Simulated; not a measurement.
# MgCo3C: parallel and opposed starts

A self-consistent run ends on one state, which hangs on the start. Several orders of MgCo3C are therefore started and their energies compared.

Program: an electronic-structure code. Level of theory: LDA; plane-wave spin-polarised DFT, collinear, default PAW files, self-consistent single point. Results are calculated unless marked as measured.

Report form: the programs' logs are mostly left out.

**1. Starting point**

It takes space group Pm-3m (No. 221, cubic). The conventional cell has a = 3.762 Å, b = 3.762 Å, c = 3.762 Å, α = 90.00°, β = 90.00°, γ = 90.00°. Nearest to Mg lie 12 Co at 2.66 Å. Nearest to Co lie 2 C at 1.88 Å and 4 Mg at 2.66 Å and 8 Co at 2.66 Å. Nearest to C lie 6 Co at 1.88 Å. Farther neighbours are not listed.

As a file:

```cif
data_structure
_symmetry_space_group_name_H-M 'P 1'
_symmetry_Int_Tables_number 1
_cell_length_a 3.7624
_cell_length_b 3.7624
_cell_length_c 3.7624
_cell_angle_alpha 90.000
_cell_angle_beta 90.000
_cell_angle_gamma 90.000
_cell_volume 53.26
loop_
_atom_site_label
_atom_site_type_symbol
_atom_site_fract_x
_atom_site_fract_y
_atom_site_fract_z
_atom_site_occupancy
Mg1 Mg 0.00000 0.00000 0.00000 1
Co2 Co 0.00000 0.50000 0.50000 1
Co3 Co 0.50000 0.00000 0.50000 1
Co4 Co 0.50000 0.50000 0.00000 1
C5 C 0.50000 0.50000 0.50000 1
```

**2. Order 1, typed as ferro +++**

The first start has every moment pointing the same way.

File input.yaml:

```yaml
crystal:
  lattice:
    - [3.76239029, 0.0, 0.0]
    - [0.0, 3.76239029, 0.0]
    - [0.0, 0.0, 3.76239029]
  atoms:
    - { symbol: Mg, position: [0.0, 0.0, 0.0] }
    - { symbol: Co, position: [0.0, 0.5, 0.5], spin: 2.0 }
    - { symbol: Co, position: [0.5, 0.0, 0.5], spin: 2.0 }
    - { symbol: Co, position: [0.5, 0.5, 0.0], spin: 2.0 }
    - { symbol: C, position: [0.5, 0.5, 0.5] }
magnetization:
  spin_polarized: true
kpoints:
  mp_grid: { grid: [10, 10, 10] }
hamiltonian:
  xc: lda
scf:
  occupations: { method: fermi_dirac, width: 0.1 }
  lower_state_search: "off"
checkpoint:
  write: ground.run
  compress: false
  write_wavefunctions: false
  write_every: 100000
```

Run with:

```sh
dft run input.yaml --threads 4 --pin off --max-ram 8192MiB --backend cpu --events-out ev --progress --plain --runs-dir out
```

Wall time 9.6 s (4 threads of Arm Neoverse V1, shared host); peak memory 0.46 GiB.

Site moment by atom:

| atom | site moment (μB) |
| --- | --- |
| Mg1 | -0.009 |
| Co2 | 0.172 |
| Co3 | 0.172 |
| Co4 | 0.172 |
| C5 | -0.015 |

The run ends ferromagnetic, with moments up to 0.172 μB.

**3. Run 2 (ferri ++−)**

Opposed moments come next; the k mesh has the same density, so that energies compare.

Edit input.yaml of step 2 so:

```diff
@@ -9,3 +9,3 @@
     - { symbol: Co, position: [0.5, 0.0, 0.5], spin: 2.0 }
-    - { symbol: Co, position: [0.5, 0.5, 0.0], spin: 2.0 }
+    - { symbol: Co, position: [0.5, 0.5, 0.0], spin: -2.0 }
     - { symbol: C, position: [0.5, 0.5, 0.5] }
```

It took 21 s on 4 threads; peak memory 0.64 GiB; 82 s of CPU time.

Site moment by atom:

| atom | site moment (μB) |
| --- | --- |
| Mg1 | -0.009 |
| Co2 | 0.172 |
| Co3 | 0.172 |
| Co4 | 0.172 |
| C5 | -0.015 |

The run ends ferromagnetic, with moments up to 0.172 μB; some typed moments turned over.

**4. Run 3 (antiferro q=(1/2,1/2,1/2) +−+−+−)**

Wavevectors q are in fractions of the reciprocal vectors of the first cell as typed.

This order needs a doubled cell of 10 atoms.

input.yaml, the sections that differ from step 3:

```yaml
crystal:
  lattice:
    - [7.52478058, 0.0, 0.0]
    - [3.76239029, 3.76239029, 0.0]
    - [3.76239029, 0.0, 3.76239029]
  atoms:
    - { symbol: Mg, position: [0.0, 0.0, 0.0] }
    - { symbol: Mg, position: [0.5, 0.0, 0.0] }
    - { symbol: Co, position: [0.5, 0.5, 0.5], spin: 2.0 }
    - { symbol: Co, position: [0.0, 0.5, 0.5], spin: -2.0 }
    - { symbol: Co, position: [0.0, 0.0, 0.5], spin: 2.0 }
    - { symbol: Co, position: [0.5, 0.0, 0.5], spin: -2.0 }
    - { symbol: Co, position: [0.0, 0.5, 0.0], spin: 2.0 }
    - { symbol: Co, position: [0.5, 0.5, 0.0], spin: -2.0 }
    - { symbol: C, position: [0.75, 0.5, 0.5] }
    - { symbol: C, position: [0.25, 0.5, 0.5] }
kpoints:
  mp_grid: { grid: [5, 10, 10] }
# magnetization, hamiltonian, scf, checkpoint: as in step 3
```

Elapsed: 21 s, on 4 threads; peak memory 0.94 GiB.

The site moment vanishes on all atoms.

The run ends non-magnetic by the rule used here (no moment over 0.15 μB; the largest is 0.000), 0.0997 meV an atom above the first run in free energy.

**5. Run 4 (antiferro q=(0,0,1/2) +−+−+−)**

A self-consistent run from these starting moments shows which magnetic state they lead to.

This order needs a doubled cell of 10 atoms.

This run holds the same structure in another cell (a 7.525 → 3.762 Å, b 5.321 → 3.762 Å, c 5.321 → 7.525 Å, α 60.0 → 90.0°, β 45.0 → 90.0°, γ 45.0 → 90.0°).

input.yaml, the sections that differ from step 4:

```yaml
crystal:
  lattice:
    - [3.76239029, 0.0, 0.0]
    - [0.0, 3.76239029, 0.0]
    - [0.0, 0.0, 7.52478058]
  atoms:
    - { symbol: Mg, position: [0.0, 0.0, 0.0] }
    - { symbol: Mg, position: [0.0, 0.0, 0.5] }
    - { symbol: Co, position: [0.0, 0.5, 0.25], spin: 2.0 }
    - { symbol: Co, position: [0.0, 0.5, 0.75], spin: -2.0 }
    - { symbol: Co, position: [0.5, 0.0, 0.25], spin: 2.0 }
    - { symbol: Co, position: [0.5, 0.0, 0.75], spin: -2.0 }
    - { symbol: Co, position: [0.5, 0.5, 0.0], spin: 2.0 }
    - { symbol: Co, position: [0.5, 0.5, 0.5], spin: -2.0 }
    - { symbol: C, position: [0.5, 0.5, 0.25] }
    - { symbol: C, position: [0.5, 0.5, 0.75] }
kpoints:
  mp_grid: { grid: [10, 10, 5] }
# magnetization, hamiltonian, scf, checkpoint: as in step 4
```

Run time: 48 s. Hardware: 4 threads; peak memory 0.91 GiB; 3.2 min of CPU time.

The run ends non-magnetic by the rule used here (no moment over 0.15 μB; the largest is 0.000), 0.0997 meV an atom above the first run in free energy.

**6. The states side by side**

Lowest of the starts tried; no proof of the ground state; «order kept» is no where a typed moment turned over or fell under 0.15 μB. Ranking, by row:

| typed order | final state | order kept | energy over the lowest (meV an atom) | energy (meV a magnetic atom) | largest moment (μB) | net moment (μB a cell) | atoms |
| --- | --- | --- | --- | --- | --- | --- | --- |
| ferro +++ | ferromagnetic | yes | 0 | 0 | 0.172 | 0.495 | 5 |
| ferri ++- | ferromagnetic | no | 0 | 0 | 0.172 | 0.495 | 5 |
| antiferro q=(1/2,1/2,1/2) +-+-+- | non-magnetic | no | 0.1 | 0.166 | 0 | 0 | 10 |
| antiferro q=(0,0,1/2) +-+-+- | non-magnetic | no | 0.1 | 0.166 | 0 | 0 | 10 |

**7. Outcome**

```json
{
 "lowest state found": "ferromagnetic (typed ferro +++)",
 "largest site moment in that state": "0.172 μB",
 "net moment a cell in that state": "0.49 μB",
 "next state": "non-magnetic, 0.166 meV a magnetic atom higher"
}
```

Of the runs that finished, the ferromagnetic state from the start «ferro +++» lies lowest, with moments up to 0.172 μB, 0.17 meV a magnetic atom below the next, a non-magnetic state. That difference is the free energy gained by forming the moments at this smearing; at zero width it is larger. 3 of 4 starts lost or turned typed moments, so their energies belong to the state reached, not the one typed. These are free energies at a smearing of 0.1 eV; extrapolated to zero width the step to the next state is 1.50 meV a magnetic atom.

What this leaves open: Only free energies at a smearing of 0.1 eV are compared; with states at the Fermi level the differences shift at zero width. Only 2 distinct end states were reached, which is no proof of the ground state: further patterns and wavevectors are not in the ranking. The cell is a computed entry of a database, at its computed volume; whether it is the phase that this substance takes at low temperature was not checked, so the results belong to this structure alone. The program's own search for lower states was off in the run that this rests on.

[Logs and program files are shortened in this print: banners, set-up blocks, solver, clock and traceback lines can be left out without a mark of their own.]

[Logs are printed without paths, hosts, clocks, repeated set-up lines and the standing remarks that a program may print on its own settings, such as how far it seeks lower states.]

[Hosts, paths, dates, database ids (printed as entryN), source tags and the programs' standing remarks are cut or masked in the printed files.]

[Where a cell is said to come from a database of computed structures, the database is the Materials Project.]
